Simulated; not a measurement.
## Mg2Ge (Fm-3m) under biaxial strain in the (111) plane

Wanted: the shifts of the zone-centre modes of Mg2Ge (Fm-3m) with strain.

Method: DFT PBEsol, scalar-relativistic, plane waves, PAW; PAW set soft_1.

Report form: the programs' logs are mostly left out.

The database entry behind the starting cell differs from later determinations by our own check (0.1 to 0.3 % short, probably kX units), so it need not match the best structure at ambient conditions.

**1. Set-up**

Symmetry: Fm-3m, No. 225, cubic system. The conventional cell has a = 6.378 Å, b = 6.378 Å, c = 6.378 Å, α = 90.00°, β = 90.00°, γ = 90.00°. Mg has 4 Ge at 2.76 Å nearest. Nearest to Ge lie 8 Mg at 2.76 Å. Farther neighbours are not listed.

**2. Relaxation**

Harmonic phonons are second derivatives at a point where the forces vanish, and they are wanted at zero stress, so atoms and cell are relaxed first.

Input file input.yaml:

```yaml
crystal:
  lattice:
    - [0.0, 3.189, 3.189]
    - [3.189, 0.0, 3.189]
    - [3.189, 3.189, 0.0]
  atoms:
    - { symbol: Mg, position: [0.25, 0.25, 0.25] }
    - { symbol: Mg, position: [0.75, 0.75, 0.75] }
    - { symbol: Ge, position: [0.0, 0.0, 0.0] }
kpoints:
  mp_grid: { grid: [10, 10, 10] }
hamiltonian:
  xc: pbesol
  pseudopotentials: { kind: paw, paw: { folder: soft_1 }, xc_functional: pbe }
scf:
  occupations: { method: gaussian, width: 0.01 }
output:
  forces: true
  stress: true
  eigenvalues: true
relax:
  adjacent_minimum: "off"
  f_tol: 0.005
  max_steps: 80
  cell: { stress_tol: 0.05 }
```

Launch:

```sh
$ dft run input.yaml --threads 4 --pin off --max-ram 10240MiB --backend cpu --events-out ev --progress --plain --runs-dir out
```

The job ended after 2.3 s (4 threads of AMD EPYC 9R14 (Zen 4), shared host; peak memory 0.5 GiB; 7.7 s of CPU time).

Step by step:

```
step  energy less that of the first step (eV)  largest force component (eV/Å)  pressure (GPa)  volume (Å³)
   1                                   0.0000                          0.0000           -0.34        64.86
   2                                  -0.0005                          0.0000            0.07        64.34
   3                                  -0.0005                          0.0000            0.00        64.43
  4*                                  -0.0005                          0.0000            0.00        64.43
```

Relaxation steps marked * repeat the geometry before them on a plane-wave basis chosen anew for their cell, so energy and pressure can jump there.

The run keeps the 48 symmetry operations that it works with, so distortions that break them were not tested.

```
conventional cell, symmetrised  before  after  change
                         a (Å)   6.378  6.364  -0.2 %
                         b (Å)   6.378  6.364  -0.2 %
                         c (Å)   6.378  6.364  -0.2 %
              volume (Å³/atom)   21.62  21.48  -0.7 %
```

The relaxed structure:

```cif
data_structure
_symmetry_space_group_name_H-M 'P 1'
_symmetry_Int_Tables_number 1
_cell_length_a 4.5000
_cell_length_b 4.5000
_cell_length_c 4.5000
_cell_angle_alpha 60.000
_cell_angle_beta 60.000
_cell_angle_gamma 60.000
_cell_volume 64.43
loop_
_atom_site_label
_atom_site_type_symbol
_atom_site_fract_x
_atom_site_fract_y
_atom_site_fract_z
_atom_site_occupancy
Mg1 Mg 0.25000 0.25000 0.25000 1
Mg2 Mg 0.75000 0.75000 0.75000 1
Ge3 Ge 0.00000 0.00000 0.00000 1
```

This step gave:

```
pressure          : -4.67e-4 GPa
gap on the k-mesh : 0.08199 eV
volume per atom   : 21.48 Å³
```

In this step the volume went from 21.62 to 21.48 Å³/atom.

**3. Tight relaxation**

Phonons need small forces and stress, so the relaxation is finished with tight tolerances on 12×12×12 k points.

input.yaml, the sections that differ from step 2:

```yaml
crystal:
  lattice:
    - [0.0, 3.1819484353, 3.1819484353]
    - [3.1819484353, 0.0, 3.1819484353]
    - [3.1819484353, 3.1819484353, 0.0]
  atoms:
    - { symbol: Mg, position: [0.25, 0.25, 0.25] }
    - { symbol: Mg, position: [0.75, 0.75, 0.75] }
    - { symbol: Ge, position: [0.0, 0.0, 0.0] }
kpoints:
  mp_grid: { grid: [12, 12, 12] }
relax:
  adjacent_minimum: "off"
  f_tol: 0.001
  max_steps: 60
  cell: { stress_tol: 0.01 }
# hamiltonian, scf, output: as in step 2
```

It took 2 s on 4 threads; peak memory 0.52 GiB.

Little changed from the start: no atom moved by 0.005 Å and no cell edge by 0.1 %.

Numbers from this step:

```
pressure          : 0.005096 GPa
gap on the k-mesh : 0.08256 eV
```

The forces vanish by symmetry and the pressure is 0.005 GPa, within the tolerances set. The cell now holds 21.48 Å³/atom.

**4. Zone-centre response at rest**

Phonons follow from the second derivative of the energy, found here by linear response.

The modes at rest are the reference of the series.

input.yaml, as its differences from that of step 3:

```diff
@@ -17,9 +17,4 @@
 output:
-  forces: true
-  stress: true
   eigenvalues: true
-relax:
-  adjacent_minimum: "off"
-  f_tol: 0.001
-  max_steps: 60
-  cell: { stress_tol: 0.01 }
+phonons:
+  method: dfpt
```

Elapsed: 9.7 s, on 4 threads; peak memory 0.97 GiB.

Numbers from this step:

| Quantity | Value |
| --- | --- |
| sum-rule residual before enforcement | 2.30e-5 eV/Å² |
| point group | m-3m |
| highest optical mode at the zone centre (no LO-TO term) | 255.4 cm⁻¹ |
| lowest optical zone-centre mode | 215.8 cm⁻¹ |

Without the LO-TO term. Patterns of degenerate modes are one choice out of their space. The modes at Γ (shares of kinetic energy by element, %):

```
mode  frequency (cm⁻¹)  symmetry  Mg %  Ge %
   1               0.0  acoustic    40    60
   2               0.0  acoustic    40    60
   3               0.0  acoustic    40    60
   4             215.8       T1u    60    40
   5             215.8       T1u    60    40
   6             215.8       T1u    60    40
   7             255.4       T2g   100     0
   8             255.4       T2g   100     0
   9             255.4       T2g   100     0
```

Displacements in mode 6 (215.8 cm⁻¹), the largest set to 1:
```
Mg1  0.00 -1.00 -0.23
Mg2  0.00 -1.00 -0.23
Ge3  0.00  0.67  0.15
```

Displacements in mode 9 (255.4 cm⁻¹), the largest set to 1:
```
Mg1 -0.33 -0.65  1.00
Mg2  0.33  0.65 -1.00
Ge3  0.00  0.00  0.00
```

Before it was imposed, the acoustic sum rule was missed by 2.3e-5 eV/Å². Small misses are needed for a sound result but don't prove that mesh and cutoff are converged. The lowest optical mode is real, 216 cm⁻¹.

**5. Relaxation of a member: biaxial strain of +4 % in the (111) plane**

The cell takes a biaxial strain of +4 % in the (111) plane. The strained lengths are held, while the rest of the cell and the atoms relax.

input.yaml, the sections that differ from step 4:

```yaml
crystal:
  lattice:
    - [-0.110396105, 3.1988302677, 3.1988302677]
    - [3.1988302677, -0.110396105, 3.1988302677]
    - [3.1988302677, 3.1988302677, -0.110396105]
  atoms:
    - { symbol: Mg, position: [0.2512095799, 0.2512095799, 0.2512095799] }
    - { symbol: Mg, position: [0.7487904201, 0.7487904201, 0.7487904201] }
    - { symbol: Ge, position: [0.0, 0.0, 0.0] }
  conventional_axes: [[-1, 1, 0], [0, -1, 1], [1, 1, 1]]
output:
  forces: true
  stress: true
  eigenvalues: true
relax:
  adjacent_minimum: "off"
  f_tol: 0.001
  max_steps: 60
  cell: { stress_tol: 0.01, fix: [a, b, gamma] }
# kpoints, hamiltonian, scf: as in step 4
# phonons: removed
```

Run time: 9.5 s. Hardware: 4 threads; peak memory 0.64 GiB; 35 s of CPU time.

The steps of the relaxation:

```
step  energy less that of the first step (eV)  largest force component (eV/Å)  pressure (GPa)  volume (Å³)
   1                                   0.0000                          0.0086           -2.91        68.85
   2                                  -0.0003                          0.0147           -2.70        68.49
   3                                  -0.0004                          0.0023           -2.75        68.59
   4                                  -0.0004                          0.0004           -2.74        68.57
  5*                                  -0.0004                          0.0004           -2.74        68.57
```

Relaxation steps marked * repeat the geometry before them on a plane-wave basis chosen anew for their cell, so energy and pressure can jump there.

The run keeps the 12 symmetry operations that it works with, so distortions that break them were not tested.

```
conventional cell, symmetrised  before   after  change
                         a (Å)   4.680   4.680  -0.0 %
                         b (Å)   4.680   4.680  -0.0 %
                         c (Å)  10.890  10.846  -0.4 %
              volume (Å³/atom)   22.95   22.86  -0.4 %
```

The relaxed structure:

```cif
data_structure
_symmetry_space_group_name_H-M 'P 1'
_symmetry_Int_Tables_number 1
_cell_length_a 4.5134
_cell_length_b 4.5134
_cell_length_c 4.5134
_cell_angle_alpha 62.457
_cell_angle_beta 62.457
_cell_angle_gamma 62.457
_cell_volume 68.57
loop_
_atom_site_label
_atom_site_type_symbol
_atom_site_fract_x
_atom_site_fract_y
_atom_site_fract_z
_atom_site_occupancy
Mg1 Mg 0.25168 0.25168 0.25168 1
Mg2 Mg 0.74832 0.74832 0.74832 1
Ge3 Ge 0.00000 0.00000 0.00000 1
```

Numbers from this step:

- pressure: -2.738 GPa
- volume per atom: 22.86 Å³
- gap on the k-mesh: 0 eV

The largest force component left is 0.35 meV/Å.

**6. Zone-centre modes of the member: biaxial strain of +4 % in the (111) plane**

The zone-centre modes follow for biaxial strain of +4 % in the (111) plane.

input.yaml, the sections that differ from step 5:

```yaml
crystal:
  lattice:
    - [-0.1189083688, 3.1903180039, 3.1903180039]
    - [3.1903180039, -0.1189083688, 3.1903180039]
    - [3.1903180039, 3.1903180039, -0.1189083688]
  atoms:
    - { symbol: Mg, position: [0.2516763443, 0.2516763443, 0.2516763443] }
    - { symbol: Mg, position: [0.7483236557, 0.7483236557, 0.7483236557] }
    - { symbol: Ge, position: [0.0, 0.0, 0.0] }
output:
  eigenvalues: true
phonons:
  method: dfpt
# kpoints, hamiltonian, scf: as in step 5
# relax: removed
```

Wall time 27 s (4 threads); peak memory 2 GiB; 99 s of CPU time.

Numbers from this step:

| Quantity | Value |
| --- | --- |
| sum-rule residual before enforcement | 4.30e-5 eV/Å² |
| point group | -3m |
| highest optical mode at the zone centre (no LO-TO term) | 243.0 cm⁻¹ |
| lowest optical zone-centre mode | 176.4 cm⁻¹ |

Without the LO-TO term. Patterns of degenerate modes are one choice out of their space. The modes at Γ (shares of kinetic energy by element, %):

```
mode  frequency (cm⁻¹)  symmetry  Mg %  Ge %
   1               0.0  acoustic    40    60
   2               0.0  acoustic    40    60
   3               0.0  acoustic    40    60
   4             176.4        Eu    60    40
   5             176.4        Eu    60    40
   6             222.3       A2u    60    40
   7             230.1        Eg   100     0
   8             230.1        Eg   100     0
   9             243.0       A1g   100     0
```

Displacements in mode 4 (176.4 cm⁻¹), the largest set to 1:
```
Mg1  0.28  0.72 -1.00
Mg2  0.28  0.72 -1.00
Ge3 -0.19 -0.48  0.67
```

Displacements in mode 9 (243.0 cm⁻¹), the largest set to 1:
```
Mg1 -1.00 -1.00 -1.00
Mg2  1.00  1.00  1.00
Ge3  0.00  0.00  0.00
```

The lowest optical mode is real, 176 cm⁻¹, and the highest lies at 243.0 cm⁻¹.

Between step 4 and this run (strain 4 %) the value for the highest optical mode at the zone centre (no LO-TO term) moves from 255 cm⁻¹ to 243 cm⁻¹ (-5 %).

**7. A member of the series: biaxial strain of -4 % in the (111) plane**

The cell takes a biaxial strain of -4 % in the (111) plane. The strained lengths are held, while the rest of the cell and the atoms relax.

input.yaml, the sections that differ from step 6:

```yaml
crystal:
  lattice:
    - [0.1135636247, 3.1682341224, 3.1682341224]
    - [3.1682341224, 0.1135636247, 3.1682341224]
    - [3.1682341224, 3.1682341224, 0.1135636247]
  atoms:
    - { symbol: Mg, position: [0.2487027383, 0.2487027383, 0.2487027383] }
    - { symbol: Mg, position: [0.7512972617, 0.7512972617, 0.7512972617] }
    - { symbol: Ge, position: [0.0, 0.0, 0.0] }
  conventional_axes: [[-1, 1, 0], [0, -1, 1], [1, 1, 1]]
output:
  forces: true
  stress: true
  eigenvalues: true
relax:
  adjacent_minimum: "off"
  f_tol: 0.001
  max_steps: 60
  cell: { stress_tol: 0.01, fix: [a, b, gamma] }
# kpoints, hamiltonian, scf: as in step 6
# phonons: removed
```

Run time: 8.3 s. Hardware: 4 threads; peak memory 0.59 GiB.

Step by step:

```
step  energy less that of the first step (eV)  largest force component (eV/Å)  pressure (GPa)  volume (Å³)
   1                                   0.0000                          0.0165            4.28        60.19
   2                                  -0.0005                          0.0162            3.84        60.56
   3                                  -0.0007                          0.0017            3.92        60.51
   4                                  -0.0007                          0.0001            3.91        60.52
  5*                                  -0.0007                          0.0001            3.91        60.52
```

Relaxation steps marked * repeat the geometry before them on a plane-wave basis chosen anew for their cell, so energy and pressure can jump there.

The run keeps the 12 symmetry operations that it works with, so distortions that break them were not tested.

```
conventional cell, symmetrised  before   after  change
                         a (Å)   4.320   4.320  -0.0 %
                         b (Å)   4.320   4.320  -0.0 %
                         c (Å)  11.172  11.233  +0.6 %
              volume (Å³/atom)   20.06   20.17  +0.6 %
```

Final coordinates:

```
Mg Ge
1.0
     0.12540    3.18007    3.18007
     3.18007    0.12540    3.18007
     3.18007    3.18007    0.12540
Mg Ge
2 1
Direct
  0.24817 0.24817 0.24817
  0.75183 0.75183 0.75183
  0.00000 0.00000 0.00000
```

This step gave:

```
pressure        : 3.912 GPa
volume per atom : 20.17 Å³
```

The largest force component left is 0.11 meV/Å.

**8. Zone-centre modes of the member: biaxial strain of -4 % in the (111) plane**

The zone-centre modes follow for biaxial strain of -4 % in the (111) plane.

input.yaml, the sections that differ from step 7:

```yaml
crystal:
  lattice:
    - [0.1253964202, 3.1800669179, 3.1800669179]
    - [3.1800669179, 0.1253964202, 3.1800669179]
    - [3.1800669179, 3.1800669179, 0.1253964202]
  atoms:
    - { symbol: Mg, position: [0.2481736177, 0.2481736177, 0.2481736177] }
    - { symbol: Mg, position: [0.7518263823, 0.7518263823, 0.7518263823] }
    - { symbol: Ge, position: [0.0, 0.0, 0.0] }
output:
  eigenvalues: true
phonons:
  method: dfpt
# kpoints, hamiltonian, scf: as in step 7
# relax: removed
```

Elapsed: 24 s, on 4 threads; peak memory 1.8 GiB.

This step gave:

| Item | Value |
| --- | --- |
| sum-rule residual before enforcement | 6.23e-5 eV/Å² |
| highest optical mode at the zone centre (no LO-TO term) | 268.5 cm⁻¹ |
| lowest optical zone-centre mode | 210.9 cm⁻¹ |

(Part 1 of 2 ends here.)

[Logs are printed without paths, hosts, clocks, repeated set-up lines and the standing remarks that a program may print on its own settings, such as how far it seeks lower states.]

[Hosts, paths, dates, database ids (printed as entryN), source tags and the programs' standing remarks are cut or masked in the printed files.]
